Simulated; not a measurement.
## TiO2 (model structure) sheet: optical absorption

Wanted: the polarisability per area and the absorbance of a TiO2 (model structure) sheet. The cell was made here by substitution or stacking, whether or not such a phase is known.

Main program and level: unnamed code; DFT, PBE, plane-wave PAW, default files, scalar-relativistic, independent-particle optical response without local fields.

## 1. Starting point

The cell holds 3 atoms: 1 Ti and 2 O. Its edges and angles: a = 2.776 Å, b = 2.776 Å, c = 28.343 Å, α = 90.0°, β = 90.0°, γ = 120.0°. All S replaced by O in a single layer of TiS2. Vacuum lies along c. The height across the vacuum is the one that the program set for its solve, not the one typed.

## 2. Relaxation

The structure was built or cut out here, so it is relaxed before any spectrum is computed.

This step: DFT, PBE, plane-wave PAW, default files, scalar-relativistic, relaxation.

Input file input.yaml:

```yaml
crystal:
  lattice:
    - [2.77577665, 0.0, 0.0]
    - [-1.38788833, 2.40389309, 0.0]
    - [0.0, 0.0, 18.80316428]
  atoms:
    - { symbol: Ti, position: [0.0, 0.0, 0.50007482] }
    - { symbol: O, position: [0.66666667, 0.33333333, 0.5603973] }
    - { symbol: O, position: [0.33333333, 0.66666667, 0.4396027] }
  periodic: [true, true, false]
kpoints:
  mp_grid: { grid: [11, 11, 1] }
scf:
  occupations: { method: fermi_dirac, width: 0.05 }
hamiltonian:
  xc: pbe
  pseudopotentials: { kind: paw }
output:
  forces: true
  stress: true
relax:
  f_tol: 0.02
  max_steps: 50
  cell: {}
```

Command:

```bash
> dft run input.yaml --threads 4 --pin off --max-ram 8192MiB --backend cpu --events-out ev --progress --plain --runs-dir out
```

Numbers of over 12 decimals in the logs are rounded to 6 here.

What it wrote:

```text
Warning: crystal.periodic: the lattice vector that does not repeat stood 0.000° off the slab's normal, 18.803 Å along it as the deck builds it. The run solves the slab on a vector along the normal, 28.343 Å long, with every atom where it was (on the deck's vector they left 16.53 Å outside them, and the widest stretch free of ions among them is 1.14 Å). A fractional position that the run reports is one of the run's ce [...]
crystal.periodic: the lattice vector that does not repeat stood 0.000° off the slab's normal, 18.803 Å along it as the deck builds it. The run solves the slab on a vector along the normal, 28.343 Å long, with every atom where it was (on the deck's vector they left 16.53 Å outside them, and the widest stretch free of ions among them is 1.14 Å). A fractional position that the run reports is one of the run's cell, which [...]
Engine: dft, x86_64-unknown-linux-gnu
Pseudopotentials: kind: paw
Pseudopotential: Ti, paw, valence charge 12, recommended cutoff 420 eV (normal), Ti.paw
Pseudopotential: O, paw, valence charge 6, recommended cutoff 420 eV (normal), O.paw
Functional definition: PBE
  parameter kappa = 0.804
  parameter beta = 0.066725
  exchange = pbe_x(kappa = kappa, mu = beta*pi^2/3)
  correlation = pbe_c(beta = beta)
Crystal: 3 atoms, lattice volume = 189.121 Å³
Basis set: ecut = 420 eV, 3707 PW (Γ), exchange–correlation on 40×40×384 points (8 copies of the dense FFT grid, shifted against one another)
Bands: 16, of which v1, the nominal top of the filled ones, is band 12 counted from 1 (11 counted from 0)
Symmetry: 6 space group operations
Space group: P3m1 (ITA 156), of the structure as read, at distance tolerance 5.7e-5 Å
k-points: 16 of 121 (time reversal used)
Non-local potential: Ti, projectors of the file, l = 0: 3, l = 1: 2, l = 2: 3, l = 3: 1
Non-local potential: O, projectors of the file, l = 0: 2, l = 1: 2, l = 2: 1
PAW form: soft (Blöchl's): semilocal exchange-correlation on the pseudo side does not see the compensation charge
PAW one-centre angular grid: Ti, 590 points (default); XC on 64 Gauss nodes
PAW one-centre angular grid: O, 110 points (default); XC on 64 Gauss nodes
Initial density: superposition of atomic densities (neutral atoms: chi_scale 0, normalization atom), corrected by the library's trained network
Initial wavefunctions: pseudopotential atomic-orbital guess
Functional: x = pbe(κ = 0.804, μ = 0.219515), c = pbe(β = 0.066725)
SCF iter   1: F=—  HF=-3637.595768 eV  |F-HF|=—  |Δ(HF+E_count)|=         —  Δρ=3.86e-3  dr2=3.11e-2  ethr=1.77e-3  ⟨swp⟩=11.9  Hψ=2242  notcnv=0
preconditioner: auto → none  [insulator: Δε(μ)=2.024 eV  Ē_g=10.180 eV  σ=0.050 eV  W_gap=1.00  n_scr=16 (ndim 8)  ℏωp=10.8 eV  f_vac=0.815  D(μ)=0.00/eV (n_scr^D=0)  ε∞_Penn≈2.1]
SCF iter   2: F=—  HF=-3637.610028 eV  |F-HF|=—  |Δ(HF+E_count)|=   1.43e-2  Δρ=6.87e-3  dr2=1.14e-1  ethr=1.30e-4  ⟨swp⟩=4.0  Hψ=810  notcnv=0
SCF iter   3: F=—  HF=-3637.591918 eV  |F-HF|=—  |Δ(HF+E_count)|=   1.81e-2  Δρ=7.00e-4  dr2=4.38e-4  ethr=1.30e-4  ⟨swp⟩=3.6  Hψ=571  notcnv=0
SCF iter   4: F=—  HF=-3637.592163 eV  |F-HF|=—  |Δ(HF+E_count)|=   2.45e-4  Δρ=2.13e-4  dr2=1.24e-4  ethr=1.82e-6  ⟨swp⟩=4.0  Hψ=629  notcnv=0
SCF iter   5: F=—  HF=-3637.592191 eV  |F-HF|=—  |Δ(HF+E_count)|=   2.86e-5  Δρ=2.80e-4  dr2=4.14e-4  ethr=5.16e-7  ⟨swp⟩=3.6  Hψ=539  notcnv=0  recentre
SCF iter   6: F=—  HF=-3637.592152 eV  |F-HF|=—  |Δ(HF+E_count)|=   3.92e-5  Δρ=1.05e-4  dr2=2.78e-5  ethr=5.16e-7  ⟨swp⟩=2.8  Hψ=403  notcnv=0
SCF iter   7: F=—  HF=-3637.592208 eV  |F-HF|=—  |Δ(HF+E_count)|=   5.53e-5  Δρ=2.08e-5  dr2=1.32e-6  ethr=1.16e-7  ⟨swp⟩=3.5  Hψ=555  notcnv=0
SCF iter   8: F=-3637.592208 eV  HF=-3637.592208 eV  |F-HF|=3.35e-8  |Δ(HF+E_count)|=   2.65e-7  Δρ=6.50e-6  dr2=8.38e-8  ethr=4.17e-10  ⟨swp⟩=6.4  Hψ=1548  notcnv=0
SCF 1 converged in 8 iterations: F = -3637.592208 eV  dr2 = 8.38e-8
  greatest PAW one-centre occupation: 0.999 electrons in one spin orbital (limit 2), on the Ti atom at site 0 (counted from 0), in its partial waves of l = 0
relax step   1: F+E_penalty+E_count = -3637.59220782 eV  Δ(F+E_penalty+E_count) = +0.000e0 eV  max|allowed force component| = 1.824e0 eV/Å  Δτ_max = 0.0000 Å  P = +14.564 N/m  Ω = 189.121 Å³  fix = [c, alpha, beta]  reactions: c +0.000 N/m  (8 SCF iters, dr2 threshold 1.00e-7 eV, accepted)
Crystal: 3 atoms, lattice volume = 207.936 Å³
Basis set: ecut = 420 eV, 4031 PW (Γ), exchange–correlation on 40×40×384 points (8 copies of the dense FFT grid, shifted against one another)
Initial density: handed on by an earlier stage of this run
Initial wavefunctions: those handed on with the density
iter 1 solved again at ethr=3.47e-4 eV; its pass at ethr=3.10e-3 eV (dr2=8.33e-2 eV) is discarded
SCF iter   1: F=—  HF=-3638.240406 eV  |F-HF|=—  |Δ(HF+E_count)|=         —  Δρ=5.91e-3  dr2=8.42e-2  ethr=3.47e-4  ⟨swp⟩=2.8  Hψ=2813  notcnv=0
preconditioner: auto → none  [insulator: Δε(μ)=2.819 eV  Ē_g=10.142 eV  σ=0.050 eV  W_gap=1.00  n_scr=16 (ndim 8)  ℏωp=10.3 eV  f_vac=0.825  D(μ)=0.00/eV (n_scr^D=0)  ε∞_Penn≈2.0]
SCF iter   2: F=—  HF=-3638.226023 eV  |F-HF|=—  |Δ(HF+E_count)|=   1.44e-2  Δρ=5.32e-3  dr2=5.75e-2  ethr=3.47e-4  ⟨swp⟩=3.2  Hψ=517  notcnv=0
SCF iter   3: F=—  HF=-3638.220329 eV  |F-HF|=—  |Δ(HF+E_count)|=   5.69e-3  Δρ=3.26e-3  dr2=2.62e-2  ethr=2.40e-4  ⟨swp⟩=3.4  Hψ=527  notcnv=0
SCF iter   4: F=—  HF=-3638.216888 eV  |F-HF|=—  |Δ(HF+E_count)|=   3.44e-3  Δρ=1.39e-3  dr2=4.41e-3  ethr=1.09e-4  ⟨swp⟩=2.3  Hψ=430  notcnv=0
SCF iter   5: F=—  HF=-3638.216426 eV  |F-HF|=—  |Δ(HF+E_count)|=   4.63e-4  Δρ=3.42e-4  dr2=3.22e-4  ethr=1.84e-5  ⟨swp⟩=3.1  Hψ=458  notcnv=0
SCF iter   6: F=—  HF=-3638.216414 eV  |F-HF|=—  |Δ(HF+E_count)|=   1.14e-5  Δρ=1.81e-4  dr2=1.19e-4  ethr=1.34e-6  ⟨swp⟩=3.2  Hψ=488  notcnv=0
SCF iter   7: F=—  HF=-3638.216472 eV  |F-HF|=—  |Δ(HF+E_count)|=   5.74e-5  Δρ=7.46e-5  dr2=1.96e-5  ethr=4.97e-7  ⟨swp⟩=2.2  Hψ=327  notcnv=0
SCF iter   8: F=-3638.216471 eV  HF=-3638.216471 eV  |F-HF|=6.08e-8  |Δ(HF+E_count)|=   3.62e-7  Δρ=1.50e-5  dr2=2.74e-7  ethr=1.25e-9  ⟨swp⟩=6.9  Hψ=1559  notcnv=0
SCF 2 converged in 8 iterations: F = -3638.216471 eV  dr2 = 2.74e-7
relax step   2: F+E_penalty+E_count = -3638.21647132 eV  Δ(F+E_penalty+E_count) = -6.243e-1 eV  max|allowed force component| = 2.591e-1 eV/Å  Δτ_max = 0.1263 Å  P = +4.535 N/m  Ω = 207.936 Å³  energy of the carried Pulay correction = -1.423e-2 eV  fix = [c, alpha, beta]  reactions: c +0.000 N/m  (8 SCF iters, dr2 threshold 3.00e-7 eV, accepted)
Crystal: 3 atoms, lattice volume = 214.995 Å³
Basis set: ecut = 420 eV, 4115 PW (Γ), exchange–correlation on 40×40×384 points (8 copies of the dense FFT grid, shifted against one another)
iter 1 solved again at ethr=6.09e-5 eV; its pass at ethr=3.10e-3 eV (dr2=1.46e-2 eV) is discarded
SCF iter   1: F=—  HF=-3638.264045 eV  |F-HF|=—  |Δ(HF+E_count)|=         —  Δρ=2.26e-3  dr2=1.48e-2  ethr=6.09e-5  ⟨swp⟩=2.8  Hψ=2567  notcnv=0
preconditioner: auto → none  [insulator: Δε(μ)=2.731 eV  Ē_g=10.028 eV  σ=0.050 eV  W_gap=1.00  n_scr=16 (ndim 8)  ℏωp=10.1 eV  f_vac=0.824  D(μ)=0.00/eV (n_scr^D=0)  ε∞_Penn≈2.0]
SCF iter   2: F=—  HF=-3638.266120 eV  |F-HF|=—  |Δ(HF+E_count)|=   2.07e-3  Δρ=3.58e-3  dr2=2.89e-2  ethr=6.09e-5  ⟨swp⟩=2.8  Hψ=490  notcnv=0
SCF iter   3: F=—  HF=-3638.261116 eV  |F-HF|=—  |Δ(HF+E_count)|=   5.00e-3  Δρ=8.33e-4  dr2=9.31e-4  ethr=6.09e-5  ⟨swp⟩=3.2  Hψ=529  notcnv=0
SCF iter   4: F=—  HF=-3638.261088 eV  |F-HF|=—  |Δ(HF+E_count)|=   2.80e-5  Δρ=2.03e-4  dr2=5.15e-5  ethr=3.88e-6  ⟨swp⟩=3.1  Hψ=520  notcnv=0
SCF iter   5: F=—  HF=-3638.261149 eV  |F-HF|=—  |Δ(HF+E_count)|=   6.15e-5  Δρ=1.86e-4  dr2=1.56e-4  ethr=2.15e-7  ⟨swp⟩=3.6  Hψ=602  notcnv=0
SCF iter   6: F=—  HF=-3638.261141 eV  |F-HF|=—  |Δ(HF+E_count)|=   8.30e-6  Δρ=1.32e-4  dr2=8.12e-5  ethr=2.15e-7  ⟨swp⟩=2.8  Hψ=426  notcnv=0
SCF iter   7: F=—  HF=-3638.261132 eV  |F-HF|=—  |Δ(HF+E_count)|=   8.98e-6  Δρ=5.71e-5  dr2=1.37e-5  ethr=2.15e-7  ⟨swp⟩=2.3  Hψ=331  notcnv=0
SCF iter   8: F=-3638.261131 eV  HF=-3638.261131 eV  |F-HF|=1.28e-7  |Δ(HF+E_count)|=   1.40e-6  Δρ=4.77e-6  dr2=1.48e-7  ethr=1.25e-9  ⟨swp⟩=6.9  Hψ=1543  notcnv=0
SCF 3 converged in 8 iterations: F = -3638.261131 eV  dr2 = 1.48e-7
relax step   3: F+E_penalty+E_count = -3638.26113066 eV  Δ(F+E_penalty+E_count) = -4.466e-2 eV  max|allowed force component| = 7.362e-2 eV/Å  Δτ_max = 0.0360 Å  P = +1.107 N/m  Ω = 214.995 Å³  energy of the carried Pulay correction = -1.923e-2 eV  fix = [c, alpha, beta]  reactions: c +0.000 N/m  (8 SCF iters, dr2 threshold 3.00e-7 eV, accepted)
[...]
relax step   4: F+E_penalty+E_count = -3638.26194908 eV  Δ(F+E_penalty+E_count) = -8.184e-4 eV  max|allowed force component| = 2.671e-2 eV/Å  Δτ_max = 0.0021 Å  P = +0.145 N/m  Ω = 216.483 Å³  energy of the carried Pulay correction = -2.026e-2 eV  fix = [c, alpha, beta]  reactions: c +0.000 N/m  (8 SCF iters, dr2 threshold 3.00e-7 eV, accepted)
[...]
relax step   5: F+E_penalty+E_count = -3638.26189650 eV  Δ(F+E_penalty+E_count) = +5.258e-5 eV  max|allowed force component| = 1.545e-3 eV/Å  Δτ_max = 0.0008 Å  P = +0.003 N/m  Ω = 216.625 Å³  energy of the carried Pulay correction = -2.036e-2 eV  fix = [c, alpha, beta]  reactions: c +0.000 N/m  (7 SCF iters, dr2 threshold 4.46e-8 eV, accepted)
[...]
relax step   6: F+E_penalty+E_count = -3638.31463680 eV  Δ(F+E_penalty+E_count) = -5.274e-2 eV  max|allowed force component| = 9.193e-4 eV/Å  Δτ_max = 0.0000 Å  P = +1.290 N/m  Ω = 216.625 Å³  fix = [c, alpha, beta]  reactions: c +0.000 N/m  stress off target by 1.29e0 N/m on what of the cell is left free  SCF on the basis re-selected at this cell (its energy is not comparable with the rows above)  (10 SCF iters)
[...]
relax step   7: F+E_penalty+E_count = -3638.31669753 eV  Δ(F+E_penalty+E_count) = -2.061e-3 eV  max|allowed force component| = 1.357e-3 eV/Å  Δτ_max = 0.0066 Å  P = +0.176 N/m  Ω = 218.944 Å³  energy of the carried Pulay correction = -1.653e-3 eV  fix = [c, alpha, beta]  reactions: c +0.000 N/m  (9 SCF iters, dr2 threshold 3.00e-7 eV, accepted)
[...]
relax step   8: F+E_penalty+E_count = -3638.31648631 eV  Δ(F+E_penalty+E_count) = +2.112e-4 eV  max|allowed force component| = 2.456e-3 eV/Å  Δτ_max = 0.0009 Å  P = -0.008 N/m  Ω = 219.320 Å³  energy of the carried Pulay correction = -1.936e-3 eV  fix = [c, alpha, beta]  reactions: c -0.000 N/m  (7 SCF iters, dr2 threshold 5.16e-8 eV, accepted)
iter 1 solved again at ethr=4.16e-8 eV; its pass at ethr=3.10e-3 eV (dr2=9.98e-6 eV) is discarded
SCF iter   1: F=—  HF=-3638.317644 eV  |F-HF|=—  |Δ(HF+E_count)|=         —  Δρ=6.71e-5  dr2=9.03e-7  ethr=4.16e-8  ⟨swp⟩=6.9  Hψ=3372  notcnv=0
preconditioner: auto → none  [insulator: Δε(μ)=2.722 eV  Ē_g=9.939 eV  σ=0.050 eV  W_gap=1.00  n_scr=16 (ndim 8)  ℏωp=10.0 eV  f_vac=0.823  D(μ)=0.00/eV (n_scr^D=0)  ε∞_Penn≈2.0]
SCF iter   2: F=—  HF=-3638.318163 eV  |F-HF|=—  |Δ(HF+E_count)|=   5.19e-4  Δρ=3.63e-5  dr2=1.07e-6  ethr=3.76e-9  ⟨swp⟩=3.1  Hψ=468  notcnv=0
SCF iter   3: F=—  HF=-3638.318299 eV  |F-HF|=—  |Δ(HF+E_count)|=   1.36e-4  Δρ=2.77e-5  dr2=9.34e-7  ethr=3.76e-9  ⟨swp⟩=3.0  Hψ=478  notcnv=0
SCF iter   4: F=—  HF=-3638.318435 eV  |F-HF|=—  |Δ(HF+E_count)|=   1.36e-4  Δρ=6.07e-6  dr2=7.20e-8  ethr=3.76e-9  ⟨swp⟩=2.7  Hψ=400  notcnv=0
SCF iter   5: F=—  HF=-3638.318448 eV  |F-HF|=—  |Δ(HF+E_count)|=   1.34e-5  Δρ=4.10e-6  dr2=4.47e-8  ethr=3.00e-10  ⟨swp⟩=3.4  Hψ=494  notcnv=0
SCF iter   6: F=—  HF=-3638.318454 eV  |F-HF|=—  |Δ(HF+E_count)|=   5.20e-6  Δρ=2.03e-6  dr2=9.11e-9  ethr=1.86e-10  ⟨swp⟩=2.1  Hψ=310  notcnv=0
SCF iter   7: F=—  HF=-3638.318456 eV  |F-HF|=—  |Δ(HF+E_count)|=   2.65e-6  Δρ=3.38e-7  dr2=2.24e-10  ethr=3.80e-11  ⟨swp⟩=3.1  Hψ=458  notcnv=0
SCF iter   8: F=—  HF=-3638.318457 eV  |F-HF|=—  |Δ(HF+E_count)|=   3.74e-7  Δρ=1.24e-7  dr2=2.01e-11  ethr=1.00e-12  ⟨swp⟩=3.6  Hψ=554  notcnv=0
SCF iter   9: F=-3638.318457 eV  HF=-3638.318457 eV  |F-HF|=4.70e-10  |Δ(HF+E_count)|=   4.09e-8  Δρ=3.76e-8  dr2=1.91e-12  ethr=1.00e-12  ⟨swp⟩=9.1  Hψ=1508  notcnv=0
SCF 9 converged in 9 iterations: F = -3638.318457 eV  dr2 = 1.91e-12
relax step   9: F+E_penalty+E_count = -3638.31845657 eV  Δ(F+E_penalty+E_count) = -1.970e-3 eV  max|allowed force component| = 2.400e-3 eV/Å  Δτ_max = 0.0000 Å  P = +0.009 N/m  Ω = 219.320 Å³  fix = [c, alpha, beta]  reactions: c +0.000 N/m  stress off target by 8.87e-3 N/m on what of the cell is left free  SCF on the basis re-selected at this cell (its energy is not comparable with the rows above)  (9 SCF iters)
basis re-selected at this cell: Δ(F+E_penalty+E_count) = -1.970e-3 eV, ΔP = +0.017 N/m vs the last step (what re-selecting the basis moved, of the pressure what is left beyond the Pulay correction that the steps carried, after the strain that the cell walked since its last selection, with what the two solves' SCF thresholds leave and, on support functions, any second-order correction that the steps lacked; it is no m [...]
SCF converged after 9 iterations
Free energy (F): -3638.318457 eV
Harris-Foulkes:  -3638.318457 eV  (|F-HF|=4.70e-10)
Internal energy: -3638.318457 eV  (E = F + TS)
E sigma→0 (E₀):  -3638.318457 eV
Fermi energy:    -6.896090 eV
--- Per-component energies (eV) ---
  E_band       = -598.002496
  E_kinetic    = 622.115275
  E_local      = -42846.503819  (includes V_loc(G=0)·N_el)
  E_nonlocal   = 98.330074
  E_hartree    = 21038.626522
  E_xc         = -246.083543
  E_vxc        = -311.592557  (∫ρ·V_xc dr)
  E_paw        = -1360.704296  (= ΣΔE_a)
  E_vpaw       = -237.609677  (= ΣTr[D̂ρ^β])
  E_aug_tail   = 0.005132  (compensation charges beyond the density's cutoff)
  E_ewald      = 19055.896199
  E_smearing   = -0.000000  (= −TS)
  E_closure    = -0.000000  (closes the sum)
  Σ components = -3638.318457   (vs F -3638.318457, Δ=0.00e0)
--- Forces (eV/Å), atoms counted from 1 ---
  atom   1  Ti    -0.00000000     0.00000000    -0.00006740
  atom   2  O      0.00000000     0.00000000    -0.00233264
  atom   3  O     -0.00000000     0.00000000     0.00240051
  max |Σ_I F_I| component: 4.73e-7 eV/Å
--- 2D stress c σ (N/m, compression-positive) ---
        0.008874       0.000000      -0.000000
        0.000000       0.008874       0.000000
       -0.000000       0.000000       0.000000
  P = ½ c Tr σ = 0.0089 N/m
--- Relaxed structure (7 steps of the walk, 7 accepted, 2 SCFs on fresh bases) ---
  F+E_penalty+E_count = -3638.31845657 eV   max|allowed force component| = 2.400e-3 eV/Å   (the final SCF, on the basis selected at the relaxed cell)
  cell:  # Å, volume = 219.3200 Å³
    - [2.989191, 3.108697695340721e-9, 0]
    - [-1.494595, 2.588715, 0]
    - [0, 0, 28.342641]
  atoms:
    - { symbol: Ti, position: [0, 0, 0.331728] }
    - { symbol: O, position: [0.666667, 0.333333, 0.365777] }
    - { symbol: O, position: [0.333333, 0.666667, 0.297679] }
```

Wall time 11 s (4 threads of Intel Xeon 6975P-C (Granite Rapids), shared host); peak memory 0.49 GiB; 29 s of CPU time.

With the open boundary the program solves in a cell lengthened to 28.3 Å along the normal; volumes below are of that cell.

Step by step:

| step | energy less that of the first step (eV) | largest force component (eV/Å) | volume (Å³) |
| --- | --- | --- | --- |
| 1 | 0.0000 | 1.8243 | 189.12 |
| 2 | -0.6243 | 0.2591 | 207.94 |
| 3 | -0.6689 | 0.0736 | 214.99 |
| 4 | -0.6697 | 0.0267 | 216.48 |
| 5 | -0.6697 | 0.0015 | 216.63 |
| 6* | -0.7224 | 0.0009 | 216.63 |
| 7 | -0.7245 | 0.0014 | 218.94 |
| 8 | -0.7243 | 0.0025 | 219.32 |
| 9* | -0.7262 | 0.0024 | 219.32 |

Relaxation steps marked * repeat the geometry before them on a plane-wave basis chosen anew for their cell, so energy and pressure can jump there.

The run keeps the 6 symmetry operations that it works with, so distortions that break them were not tested.

| cell as run | before | after | change |
| --- | --- | --- | --- |
| a (Å) | 2.776 | 2.989 | +7.7 % |
| b (Å) | 2.776 | 2.989 | +7.7 % |

The atoms that moved most (Å, along periodic axes as changes of fractional coordinates times the final cell, across vacuum about the mean position):

| atom | dx | dy | dz | length |
| --- | --- | --- | --- | --- |
| O3 | 0.000 | 0.000 | 0.171 | 0.171 |
| O2 | 0.000 | 0.000 | -0.170 | 0.170 |

The relaxed structure:

```cif
data_structure
_symmetry_space_group_name_H-M 'P 1'
_symmetry_Int_Tables_number 1
_cell_length_a 2.9892
_cell_length_b 2.9892
_cell_length_c 28.3426
_cell_angle_alpha 90.000
_cell_angle_beta 90.000
_cell_angle_gamma 120.000
_cell_volume 219.32
loop_
_atom_site_label
_atom_site_type_symbol
_atom_site_fract_x
_atom_site_fract_y
_atom_site_fract_z
_atom_site_occupancy
Ti1 Ti 0.00000 0.00000 0.33173 1
O2 O 0.66667 0.33333 0.36578 1
O3 O 0.33333 0.66667 0.29768 1
```

The relaxation ends with a largest force component of 0.0024 eV/Å.

(Continued in part 2 of 2.)

[Logs are printed without paths, hosts, clocks, repeated set-up lines and the standing remarks that a program may print on its own settings, such as how far it seeks lower states.]

[Hosts, paths, dates, database ids (printed as entryN), source tags and the programs' standing remarks are cut or masked in the printed files.]
